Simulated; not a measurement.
# FeAsS (P2_1/c): Sb_S, q = +1, part 2 of 2

Wanted: the geometry of Sb_S at charge +1 in FeAsS (P2_1/c), and the states that it brings. We take a cell of 24 host atoms with 1 S taken out and 1 Sb put in.

Plane-wave PAW DFT, LDA; relaxation and single points of a defect supercell at fixed charge in a uniform background.

So far: The starting structure; Relaxing the atoms, LDA.

**3. Single point**

Level of this step: plane-wave PAW DFT, LDA; single point of a charged defect supercell on the structure relaxed with LDA; PAW set soft_1.

The relaxed structure is kept and the sampling changed to a 2×2×2 shifted mesh. This run also reports how far each state near the gap is spread.

The sampling is now a 2×2×2 shifted mesh.

qp1.point/input.yaml reads:

```yaml
crystal:
  checkpoint: "../qp1.relax.run"
  host: checkpoint
total_charge: 1
basis:
  ecutwfc: 420
  xc_grid: 2
hamiltonian:
  xc: lda
  pseudopotentials: { kind: paw, paw: { folder: soft_1 }, xc_functional: pbe }
kpoints:
  mp_grid: { grid: [2, 2, 2], shift: [0.5, 0.5, 0.5] }
scf:
  occupations: { method: fermi_dirac, width: 0.01 }
  max_iter: 60
output:
  forces: true
  eigenvalues: true
  charged_corrections:
    epsilon: [[21.97, 0.0, -0.06], [0.0, 24.24, 0.0], [-0.06, 0.0, 22.15]]
    static_epsilon: [[32.93, 0.0, -0.44], [0.0, 35.91, 0.0], [-0.44, 0.0, 34.34]]
    defect_position: [0.518712, 0.804266, 0.347379]
  eigenstates: { localisation: true }
  populations: true
  band_densities: [{ bands: [v1, v1] }, { bands: [c1, c1] }]
  write_density: true
  write_potential: true
  volumetric_format: npy
checkpoint:
  write: "../qp1.point.run"
  compress: false
  write_wavefunctions: false
  write_every: 100000
```

Launch:

```
$ dft run input.yaml --threads 4 --pin off --max-ram 15073MiB --backend cpu --events-out ev --progress --plain --runs-dir out
```

Numbers of over 12 decimals in the logs are rounded to 6 here.

Output:

```text
[...]
crystal.checkpoint: the structure is that of <dir>, a `relax` run, at its step 7: its result, under lda at a charge of 1 e; 24 atoms read, 0 with a starting moment; no density is read with it (checkpoint.read); crystal.structure_sha256 for this input is
[...]
Crystal: 24 atoms, lattice volume = 324.920 Å³
Basis set: ecut = 420 eV, 6375 PW (Γ), exchange–correlation on 108×90×108 points (8 copies of the dense FFT grid, shifted against one another)
Bands: 183, of which v1, the nominal top of the filled ones, is band 152 counted from 1 (151 counted from 0)
Symmetry: 1 space group operations
[...]
k-points: 4 of 8 (time reversal used)
[...]
SCF iter   1: F=—  HF=-86047.715561 eV  |F-HF|=—  |Δ(HF+E_count)|=         —  Δρ=3.09e-1  dr2=3.97e2  ethr=3.10e-3  ⟨swp⟩=6.5  Hψ=2849  notcnv=0  defer=4
[...]
SCF iter  12: F=-85999.642029 eV  HF=-85999.642029 eV  |F-HF|=6.55e-8  |Δ(HF+E_count)|=   4.63e-8  Δρ=4.66e-6  dr2=6.68e-8  ethr=3.29e-11  ⟨swp⟩=17.5  Hψ=6676  notcnv=0
SCF 1 converged in 12 iterations: F = -85999.642029 eV  dr2 = 6.68e-8
[...]
SCF converged after 12 iterations
Free energy (F): -85999.642029 eV
[...]
Internal energy: -85999.632716 eV  (E = F + TS)
E sigma→0 (E₀):  -85999.637372 eV
Entropy (-TS):   -0.009313 eV (-0.388 meV/atom)
Fermi energy:    14.690056 eV
[...]
--- Forces (eV/Å), atoms counted from 1 ---
  atom   1  Fe     0.26848443    -0.13113636     0.24753371
  atom   2  Fe     0.11596999     0.00452736     0.17962648
  [... 3 atoms left out ...]
  atom   6  Fe    -0.13869644     0.28539921     0.38805483
  [... 1 atom left out ...]
  atom   8  Fe     0.23862719    -0.33504410    -0.33216404
  atom   9  As     0.04386260    -0.10973312     0.26250024
  [... 1 atom left out ...]
  atom  11  As     0.31082667     0.39589966     0.14937864
  [... 2 atoms left out ...]
  atom  14  As    -0.29018767    -0.12858423    -0.41473708
  [... 4 atoms left out ...]
  atom  19  S      0.14895683    -0.06098522     0.35878208
  atom  20  S      0.09509440     0.08199192     0.31959307
  [... 1 atom left out ...]
  atom  22  S     -0.14658626     0.03651309    -0.44937653
  [... 1 atom left out ...]
  atom  24  Sb    -0.78781235    -0.22253207    -0.02947373
  max |Σ_I F_I| component: 2.77e-5 eV/Å
[...]
F Makov-Payne    = n/a  (the rows are of the electrons' constant alone; dft place-levels tells what screens the charge)
[...]
--- Band table (eV) ---
[...]
[... further k-points left out ...]
--- Löwdin populations: 24 sites ---
  site symbol       q [e]
     0     Fe     15.7139
     1     Fe     15.6736
  [... 3 atoms left out ...]
     5     Fe     15.7385
  [... 1 atom left out ...]
     7     Fe     15.7399
     8     As     15.0038
  [... 1 atom left out ...]
    10     As     15.0639
  [... 2 atoms left out ...]
    13     As     15.0025
  [... 4 atoms left out ...]
    18      S      5.9056
    19      S      5.9188
  [... 1 atom left out ...]
    21      S      5.9098
  [... 1 atom left out ...]
    23     Sb     14.6015
  spilling = 0.008227 (of n_electrons = 304.000000)
--- Band densities, each state counted as filled ---
  window                                       electrons  max residual (eV)  cut levels
  bands: [v1, v1]                               2.000000             2.5e-9           0
  bands: [c1, c1]                               2.000000             3.4e-4           0
```

Elapsed: 33 s, on 4 threads of Arm Neoverse N1, shared host; peak memory 1.4 GiB; 2.1 min of CPU time.

In the SCF lines HF is the Harris–Foulkes energy and dr2 the Hartree energy of the density residual, in eV; the loop may stop once dr2 is under the threshold and the program's other checks hold. Hψ counts applications of the Hamiltonian.

Under LDA at a 2×2×2 shifted mesh the largest force component on this structure is 0.79 eV/Å, so it isn't at rest in these settings.

From eigenstates.tsv, first k-point; energies on the run's zero. The participation number counts the atoms that a state is spread over, of 24; bands count from 0.

```tsv
spin	band	energy (eV)	occupation	participation	largest share on	share
both	146	14.209	2.00	8.7	Fe3	0.21
both	147	14.238	2.00	14.5	Fe4	0.14
both	148	14.310	2.00	11.5	Fe5	0.16
both	149	14.427	2.00	11.3	Fe7	0.15
both	150	14.472	2.00	13.2	Fe6	0.12
both	151	14.520	2.00	11.8	Fe8	0.16
both	152	14.813	0.00	12.3	Fe1	0.19
both	153	15.623	0.00	11.3	Fe2	0.15
both	154	15.693	0.00	14.2	Fe1	0.11
both	155	15.869	0.00	14.2	Fe5	0.12
both	156	15.978	0.00	14.4	Fe3	0.12
```

Löwdin populations of the atoms near the centre, and their excess over far atoms of the same element, which can also hold differences between inequivalent host sites (the log counts sites from 0):

```tsv
atom	distance from the centre (Å)	electrons	excess
Sb24	0.23	14.602	-
Fe6	2.23	15.738	0.058
Fe1	2.33	15.714	0.034
Fe8	2.33	15.740	0.060
As11	2.61	15.064	0.102
As14	2.95	15.003	0.041
As9	3.02	15.004	0.042
S20	3.08	5.919	-0.003
```

Valence density in the ac plane at fractional y = 0.804, through the centre, with atoms of As and S and Sb within 0.45 Å of it. It is the smooth field of the valence electrons, not physical close to the nuclei.

Ten steps, logarithmic in the rise over the least value, from '_' (0 e/Å³) to '@' (34 e/Å³), each cell a mean:
```
....______..::::::::::....::--::..________..
----..______..::::::......::==--::..____..::
####++::..____......______..::::::..____..--
%%@@##--..__......__________........____..--
++##**--............____________..______..::
..----....__....::::..____________..______..
__....________..::::..__________........____
______________....::....______..::====::..__
________________........______..--##%%**::..
........__________......______..--%%@@%%--..
....::....______..::::::..______..==##**--..
....::::::..____..--++**==::____....::::....
__..::::::........==**##**==..............__
____....::::::....--**##**==::..........____
______....::::......--++++--............____
________..::::........::::..................
..______..........________________....::::::
::..______..::::..__________________..::::::
::..____..::::--::..________________..::::::
::..______::::::::::..________________..::::
::..______..::::::::::..........________....
```
Columns run along a (7.9 Å), rows up along c (7.9 Å). Atoms in or near the plane, at fractional coordinates: As at (0.05, 0.82), As at (0.83, 0.54), S at (0.35, 0.02), Sb at (0.51, 0.37).

Electrostatic potential energy in the ac plane at fractional y = 0.804, through the centre, with atoms of As and S and Sb within 0.45 Å of it. With pseudopotentials it is smooth inside the atoms' cores, unlike the true potential.

Ten even steps from '0' (-25 eV) to '9' (18 eV), each cell a mean:
```
7789995101686455799997
5568998756886555589975
9966899989998655689975
9995799999999877789975
6985798878999999999986
6555898756799999999998
9878999755689999777899
9999999865689997555589
9999999987789997599758
8888999988788997599957
8767899975336899668857
8755799861001589865558
9876788861000169988889
9988656872000058888999
9998633686200268766899
9999854688754588866789
8999987899988899987767
5899987789999999998632
3799973136999999999731
5799960002799889999864
7899971000587557999988
```
Columns run along a (7.9 Å; values clipped at the 3rd and 97th percentile), rows up along c (7.9 Å). Atoms in or near the plane, at fractional coordinates: As at (0.05, 0.82), As at (0.83, 0.54), S at (0.35, 0.02), Sb at (0.51, 0.37).

**4. A series in cutoff**

qp1.s0/input.yaml, as its differences from qp1.point/input.yaml of step 3:

```diff
@@ -5,3 +5,3 @@
 basis:
-  ecutwfc: 420
+  ecutwfc: 200
   xc_grid: 2
@@ -22,10 +22,4 @@
     defect_position: [0.518712, 0.804266, 0.347379]
-  eigenstates: { localisation: true }
-  populations: true
-  band_densities: [{ bands: [v1, v1] }, { bands: [c1, c1] }]
-  write_density: true
-  write_potential: true
-  volumetric_format: npy
 checkpoint:
-  write: "../qp1.point.run"
+  write: "../qp1.s0.run"
   compress: false
```

Single points on the same structure, on Arm Neoverse N1, shared host:

```tsv
setting	threads	energy less the last (eV)	largest force (eV/Å)	SCF cycles	time	peak memory (GiB)
200	4	149.2244	1.603	12	12 s	0.72
300	4	3.4975	0.780	12	20 s	0.98
520	4	0.0151	0.788	12	39 s	1.7
600	4	0.0079	0.788	12	46 s	2.0
700	4	0.0016	0.788	12	57 s	2.4
800	4	0.0000	0.788	12	71 s	2.8
```

From the caveats of place-levels on the LDA run of this state at a 2×2×2 shifted mesh, each cut to its opening words:

- charge +1: it parts from the run at its places by a charge that spreads by about 2.2 Å along one vector (0.9 Å or more is wide), by its potential at epsilon [[21.97, 0, [...]
- charge +1: the host's ions (past the first shell or, of a walk that freed a part, those that it held) aren't shown at rest: they stand up to 0.102 Å off their sites, 1.12 [...]
- charge +1: its displacements don't fall off away from the defect: farther atoms stand 0.048 Å off the host's places

**5. Outcome**

```json
{
 "charge": "+1",
 "total moment": "none, the run has no spin polarisation",
 "energy gained in the first finished relaxation of this state as set up": "2.20 eV, from the randomly displaced start",
 "largest displacement from the ideal sites": "0.24 Å",
 "neighbours of Sb24": "Fe 2.33, Fe 2.35, Fe 2.42, As 2.47, As 2.85, As 3.13, S 3.14, S 3.15, As 3.17 Å",
 "move of Sb24 off its site": "0.23 Å",
 "states at the filling edge": "filled in part"
}
```

At charge +1 the cell relaxes by 2.20 eV from its start (a figure that depends in part on that start) in its first finished relaxation; after the last one (LDA) atoms stand up to 0.24 Å from the ideal sites. place-levels (LDA) holds charge +1 at 2 μB (lowest) and 0 μB (0.02 eV over the lowest), and puts (+1/0) at -0.04 eV above the valence top, with a gap of 0.79 eV. The energy fell by 2.204 eV from the randomly displaced start; against the sites as typed, As11 ends farthest off, by 0.24 Å, once the mean shift is taken out. Under LDA at a 2×2×2 shifted mesh, some levels at the filling edge are filled in part, under a smearing of 0.01 eV. Keep in mind: the images are only 6.3 Å apart; LDA makes the gap too small and tends to spread out bound carriers; spin–orbit coupling, which can matter with heavy atoms, is left out; force components of up to 0.79 eV/Å remain in a run at the final settings.

[Logs are printed without paths, hosts, clocks, repeated set-up lines and the standing remarks that a program may print on its own settings, such as how far it seeks lower states.]

[Hosts, paths, dates, database ids (printed as entryN), source tags and the programs' standing remarks are cut or masked in the printed files.]

[A defect's name tells the site on which it was built; relaxed atoms can leave that site.]

[For some hosts the program warned that the k-mesh of the response run may be too coarse for force constants and the static dielectric constant; such warnings are not shown here.]
